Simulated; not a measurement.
# MnClF (model structure) sheet: optical absorption, part 2 of 2

Aim: how much light one layer of MnClF (model structure) absorbs, and at which energies. The cell was made here by substitution or stacking, whether or not such a phase is known.

DFT, PBE+U, plane-wave PAW, default files, scalar-relativistic, independent-particle optical response without local fields.

So far: The structure; Relaxation.

### Step 3. Ground state and bands

First the ground state: is it a metal or has it a gap?

This step: DFT, PBE+U, plane-wave PAW, default files, scalar-relativistic, ground state.

input.yaml reads:

```yaml
crystal:
  lattice:
    - [3.5529778026, -3.2e-09, 0.0]
    - [1.776488904, 3.0769690346, 0.0]
    - [0.0, 0.0, 28.9357384381]
  atoms:
    - { symbol: Mn, position: [0.6666666667, 0.6666666667, 0.3335248097], spin: 4.0 }
    - { symbol: Cl, position: [0.3333333333, 0.3333333333, 0.2822929623] }
    - { symbol: F, position: [0.0, 0.0, 0.3645442832] }
  periodic: [true, true, false]
magnetization:
  spin_polarized: true
kpoints:
  mp_grid: { grid: [9, 9, 1] }
  band_path:
    path:
      - [0.0, 0.0, 0.0]
      - [0.0, -0.5, 0.0]
      - [0.33333333, -0.33333333, 0.0]
      - [0.0, 0.0, 0.0]
    npoints: 20
scf:
  occupations: { method: fermi_dirac, width: 0.05 }
  n_extra_bands: 9
hamiltonian:
  xc: pbe
  pseudopotentials: { kind: paw }
  hubbard: [{ species: Mn, l: d, u_eff: 3.9 }]
output:
  forces: true
  stress: true
  populations: true
  write_bands: true
```

Command:

```
dft run input.yaml --threads 4 --pin off --max-ram 8192MiB --backend cpu --events-out ev --progress --plain --runs-dir out
```

Numbers of over 12 decimals in the logs are rounded to 6 here.

What it wrote:

```text
[...]
Crystal: 3 atoms, lattice volume = 316.337 Å³
Basis set: ecut = 420 eV, 6103 PW (Γ), exchange–correlation on 48×48×400 points (8 copies of the dense FFT grid, shifted against one another)
Bands: 24, of which v1, the nominal top of the filled ones, is band 15 counted from 1 (14 counted from 0)
Symmetry: 6 space group operations
[...]
k-points: 12 of 81 (time reversal used)
[...]
Starting moments: Σ|m| = 4 μB on 1 of 3 sites
[...]
SCF iter   1: F=—  HF=-5788.344911 eV  |F-HF|=—  |Δ(HF+E_count)|=         —  Δρ=2.85e-2 (↑2.85e-2 ↓2.24e-2)  dr2=2.84e0  dr2_m=1.21e0  M=5.000 μB ∫|m|=5.000 μB  β_m=1.00  ethr=3.10e-3  ⟨swp⟩=10.9  Hψ=4159  notcnv=0  defer=8
[...]
SCF iter  14: F=-5788.282677 eV  HF=-5788.282677 eV  |F-HF|=2.81e-10  |Δ(HF+E_count)|=   1.55e-8  Δρ=4.92e-7 (↑4.92e-7 ↓3.74e-7)  dr2=1.14e-10  dr2_m=5.03e-10  M=5.000 μB ∫|m|=5.001 μB  ethr=2.08e-10  ⟨swp⟩=4.2  Hψ=2197  notcnv=0
SCF 1 converged in 14 iterations: F = -5788.282677 eV  dr2 = 1.14e-10
[...]
NSCF: frozen V_eff on 61 k-points
SCF converged after 14 iterations
[...]
Magnetization: 5.0000 μB (17.0000 up, 12.0000 down)
Absolute magnetization: 5.0010 μB (∫|ρ↑−ρ↓|, with the PAW one-centre terms)
[...]
Per-site moments (μB) at R_I (Å): [(4.316437, 0.923624), (0.064980, 1.043999), (0.059929, 0.923624)]
Free energy (F): -5788.282677 eV
[...]
Internal energy: -5788.282677 eV  (E = F + TS)
E sigma→0 (E₀):  -5788.282677 eV
Fermi energy:    -5.206172 eV
[...]
--- Forces (eV/Å), atoms counted from 1 ---
  atom   1  Mn    -0.00000000     0.00000000     0.00038863
  atom   2  Cl    -0.00000000     0.00000000     0.00204133
  atom   3  F      0.00000000    -0.00000000    -0.00242510
  max |Σ_I F_I| component: 4.85e-6 eV/Å
--- 2D stress c σ (N/m, compression-positive) ---
        0.010083      -0.000000       0.000000
        0.000000       0.010083       0.000000
        0.000000       0.000000       0.000000
  P = ½ c Tr σ = 0.0101 N/m
--- Band table (eV; the first three rows and the last of 24) ---
  k-point 0 ↑: bands = [... 11 lower, -9.3332, -9.0761, -9.0512, -9.0512, -6.9164, -6.9164, -3.5684, -0.8409, ... 5 higher]
  k-point 1 ↑: bands = [... 11 lower, -9.5493, -9.0736, -9.0569, -8.9536, -7.2198, -6.9736, -3.2522, -0.5533, ... 5 higher]
  k-point 2 ↑: bands = [... 11 lower, -9.8239, -9.2158, -9.1423, -8.7958, -7.7615, -7.0858, -2.4735, 0.0631, ... 5 higher]
  k-point 11 ↓: bands = [... 11 lower, -8.7443, -2.1446, -2.0509, -1.8758, -1.7468, -1.3471, 1.2580, 2.4023, ... 5 higher]
  the weakly bound empty levels are not read free of the cell's end (hubbard_term)
Occupation matrices written to <dir>
--- Löwdin populations: 3 sites ---
  site symbol       q [e]    m [muB]
     0     Mn     13.6480     4.8053
     1     Cl      7.5317     0.1013
     2      F      7.6869     0.0690
  spilling = 0.004598 (of n_electrons = 29.000000)
```

The job ended after 5.2 s (4 threads of AMD EPYC 9R45, shared host; peak memory 1 GiB).

Read-outs, printed or worked out from the files:

* free energy: -5788.2827 eV
* Fermi energy: -5.206 eV
* gap by band count: 3.348 eV
* magnetization: 5.000 μB
* absolute magnetization: 5.001 μB
* site moments: 4.316, 0.06498, 0.05993 μB
* electrons: 29
* symmetry operations: 6
* gap on the k-mesh: 3.348 eV
* gap on the path: 3.348 eV

There is a gap, 3.35 eV on the path, so no carriers' term is needed.

Both spins together. The electronic bands at the labelled points (eV, zero at the Fermi level; v1 is the highest filled band, c1 the lowest empty one):

```tsv
point	v4	v3	v2	v1	c1	c2	c3	c4
Γ	-2.68	-2.68	-1.71	-1.71	1.64	2.41	2.98	2.98
halfway	-3.50	-2.99	-2.63	-1.90	2.78	2.96	3.15	3.27
M	-3.53	-3.26	-2.42	-1.98	2.67	3.32	3.47	3.61
halfway	-3.65	-3.51	-2.56	-2.15	2.87	3.24	3.41	3.50
K	-3.99	-3.54	-2.88	-2.10	3.06	3.15	3.33	3.46
halfway	-3.49	-3.20	-2.52	-2.18	2.92	3.08	3.31	3.31
Γ	-2.68	-2.68	-1.71	-1.71	1.64	2.41	2.98	2.98
```

### Step 4. Spectrum

The spectrum is a sum over vertical transitions between filled and empty bands at the fixed density, so many empty bands are needed.

This step: DFT, PBE+U, plane-wave PAW, default files, scalar-relativistic, independent-particle optical response without local fields.

input.yaml, the sections that differ from step 3:

```yaml
kpoints:
  mp_grid: { grid: [9, 9, 1] }
scf:
  occupations: { method: gaussian, width: 0.02 }
output:
  optics:
    e_range: [0, 12]
    de: 0.05
    sigma: 0.1
    nscf_kmesh: { grid: [15, 15, 1] }
    bands: { spectra_wanted_up_to: 12 }
# crystal, magnetization, hamiltonian: as in step 3
```

What it wrote:

```text
[...]
Crystal: 3 atoms, lattice volume = 316.337 Å³
Basis set: ecut = 420 eV, 6103 PW (Γ)
Bands: 21, of which v1, the nominal top of the filled ones, is band 15 counted from 1 (14 counted from 0)
Symmetry: 6 space group operations
[...]
k-points: 12 of 81 (time reversal used)
[...]
Starting moments: Σ|m| = 4 μB on 1 of 3 sites
[...]
SCF iter   1: F=—  HF=-5788.344664 eV  |F-HF|=—  |Δ(HF+E_count)|=         —  Δρ=2.85e-2 (↑2.85e-2 ↓2.24e-2)  dr2=2.84e0  dr2_m=1.21e0  M=5.000 μB ∫|m|=5.000 μB  β_m=1.00  ethr=3.10e-3  ⟨swp⟩=12.5  Hψ=3785  notcnv=0
[...]
SCF iter  16: F=-5788.282727 eV  HF=-5788.282727 eV  |F-HF|=1.55e-11  |Δ(HF+E_count)|=  8.09e-11  Δρ=5.26e-8 (↑5.26e-8 ↓3.21e-8)  dr2=2.79e-12  dr2_m=4.72e-12  M=5.000 μB ∫|m|=5.001 μB  ethr=1.00e-12  ⟨swp⟩=10.5  Hψ=2317  notcnv=0
SCF 1 converged in 16 iterations: F = -5788.282727 eV  dr2 = 2.79e-12
[...]
output.optics: what the bands over the 46 summed would add to eps1, eps2 and the energy-loss function is held between a lower and an upper bound (9 Lanczos steps). eps1, eps2 and their loss function (loss_summed_bands) are given on every row as the summed bands alone make them. Along an axis, on a row where the two bounds hold the loss function to about 1 % of the greater of itself and 0.5 % of |1/eps|, its cell (loss_completed) is given, with the completed eps1 and eps2 that it is formed of (a cell that is left empty reads nan in the table and null in the record). The two bounds hold it so along every axis on all 241 rows up to 12.000 eV. [rest of the remark cut]
SCF converged after 16 iterations
Magnetization: 5.0000 μB (17.0000 up, 12.0000 down)
Absolute magnetization: 5.0010 μB (∫|ρ↑−ρ↓|, with the PAW one-centre terms)
[...]
Per-site moments (μB) at R_I (Å): [(4.316439, 0.923624), (0.064978, 1.043999), (0.059932, 0.923624)]
Free energy (F): -5788.282727 eV
[...]
Internal energy: -5788.282727 eV  (E = F + TS)
E sigma→0 (E₀):  -5788.282727 eV
Fermi energy:    -5.242091 eV
[...]
--- Band table (eV; the first three rows and the last of 24) ---
  k-point 0 ↑: bands = [... 11 lower, -9.3331, -9.0760, -9.0511, -9.0511, -6.9163, -6.9163, -3.5680, -0.8408, ... 2 higher]
  k-point 1 ↑: bands = [... 11 lower, -9.5492, -9.0735, -9.0568, -8.9535, -7.2197, -6.9735, -3.2517, -0.5546, ... 2 higher]
  k-point 2 ↑: bands = [... 11 lower, -9.8239, -9.2157, -9.1422, -8.7958, -7.7615, -7.0857, -2.4730, 0.0610, ... 2 higher]
  k-point 11 ↓: bands = [... 11 lower, -8.7442, -2.1445, -2.0508, -1.8757, -1.7467, -1.3470, 1.2582, 2.4026, ... 2 higher]
  the weakly bound empty levels are not read free of the cell's end (hubbard_term)
Occupation matrices written to <dir>
```

Run time: 23 s. Hardware: 4 threads; peak memory 1.5 GiB.

This step gave:

| Property | Result |
| --- | --- |
| static polarisability along x | 0.9221 Å |
| onset (0.5 % absorbance, or the direct gap if higher) | 5.145 eV |
| strongest absorbance peak | 9.440 eV |
| peak absorbance | 9.996 % |
| least direct gap on the mesh | 3.348 eV |
| bands summed | 46 |
| spectra valid up to | 16.11 eV |
| program's estimate of the k-sum error in Im epsilon | 0.06 % |
| electrons in the f-sum | 11.31 |

The absorbance of the free sheet, E ∥ x or y has structure finer than the step of the table below, so its rows give means over 0.5 eV, whole bins alone (the curve runs from 0 to 12 eV). Peaks (eV: height): 6.80: 7.64, 7.55: 8.13, 8.10: 6.84, 8.95: 8.81, 9.45: 9.98, 10.60: 9.03, 11.80: 9.47.

The absorbance of the free sheet, E ∥ x or y by photon energy; means over each step:

```tsv
photon energy (eV)	absorbance of the free sheet, E ∥ x or y (%)
3.0	1.3e-4
3.5	0.0270
4.0	0.0606
4.5	0.0900
5.0	0.273
5.5	1.55
6.0	3.63
6.5	4.60
7.0	6.30
7.5	6.39
8.0	6.15
8.5	6.67
9.0	8.17
9.5	8.38
10.0	7.54
10.5	8.44
11.0	7.67
11.5	7.62
```

The Im polarisability per area, E ∥ x or y has structure finer than the step of the table below, so its rows give means over 0.25 eV, whole bins alone (the curve runs from 0 to 12 eV). Peaks (eV: height): 6.800: 1.92, 7.550: 1.84, 8.100: 1.43, 8.950: 1.70, 9.450: 1.85, 10.600: 1.47, 11.800: 1.40.

Im polarisability per area, E ∥ x or y against photon energy; means over each step:

```tsv
photon energy (eV)	Im polarisability per area, E ∥ x or y (Å)
3.00	0
3.25	0.00203
3.50	0.0129
3.75	0.0192
4.00	0.0238
4.25	0.0277
4.50	0.0314
4.75	0.0351
5.00	0.0678
5.25	0.180
5.50	0.398
5.75	0.913
6.00	1.04
6.25	0.871
6.50	1.07
6.75	1.74
7.00	1.49
7.25	1.12
7.50	1.57
7.75	1.43
8.00	1.27
8.25	1.21
8.50	1.27
8.75	1.65
9.00	1.63
9.25	1.40
9.50	1.64
9.75	1.34
10.00	1.23
10.25	1.35
10.50	1.39
10.75	1.32
11.00	1.20
11.25	1.08
11.50	1.09
11.75	1.31
```

The Re polarisability per area, E ∥ x or y by photon energy:

```tsv
photon energy (eV)	Re polarisability per area, E ∥ x or y (Å)
0.00	0.922
0.25	0.923
0.50	0.925
0.75	0.929
1.00	0.934
1.25	0.941
1.50	0.950
1.75	0.961
2.00	0.974
2.25	0.989
2.50	1.01
2.75	1.03
3.00	1.05
3.25	1.09
3.50	1.12
3.75	1.16
4.00	1.20
4.25	1.25
4.50	1.32
4.75	1.41
5.00	1.58
5.25	1.70
5.50	2.01
5.75	1.96
6.00	1.43
6.25	1.57
6.50	1.75
6.75	1.57
7.00	0.918
7.25	0.849
7.50	1.33
7.75	0.556
8.00	0.853
8.25	0.593
8.50	1.03
8.75	0.717
9.00	0.399
9.25	0.500
9.50	0.0461
9.75	0.169
10.00	0.158
10.25	0.210
10.50	0.155
10.75	-0.0923
11.00	-0.125
11.25	-0.0887
11.50	0.00898
11.75	-0.0327
12.00	-0.263
```

### Step 5. Summary of results

```
gap on the path                                       : 3.35 eV
static polarisability along x                         : 0.922 Å
onset (0.5 % absorbance, or the direct gap if higher) : 5.15 eV
strongest absorbance peak                             : 9.44 eV
peak absorbance                                       : 10.00 %
```

At this level (PBE+U, independent particles) the MnClF sheet has a static in-plane polarisability of 0.92 Å and absorbs 0.0 % of green light at normal incidence. The absorbance passes 0.5 % only at 5.15 eV, 1.80 eV above the least direct gap: the lowest transitions are weak or forbidden for this polarisation, or few states take part. In the base run the highest peak of the absorbance is 10.0 % of normally incident light, at 9.44 eV (E ∥ x, up to 12 eV). Excitons and phonon-assisted transitions are missing, and so are local fields. In the base run ε includes the program's bounded estimate of what the bands above those summed add. The magnetic state comes from one start and need not be the lowest. In the base run the cell is 28.9 Å high, and the in-plane polarisability is (ε − 1) times that height over 4π; a run in another cell uses its own height.

[Logs are printed without paths, hosts, clocks, repeated set-up lines and the standing remarks that a program may print on its own settings, such as how far it seeks lower states.]

[Hosts, paths, dates, database ids (printed as entryN), source tags and the programs' standing remarks are cut or masked in the printed files.]
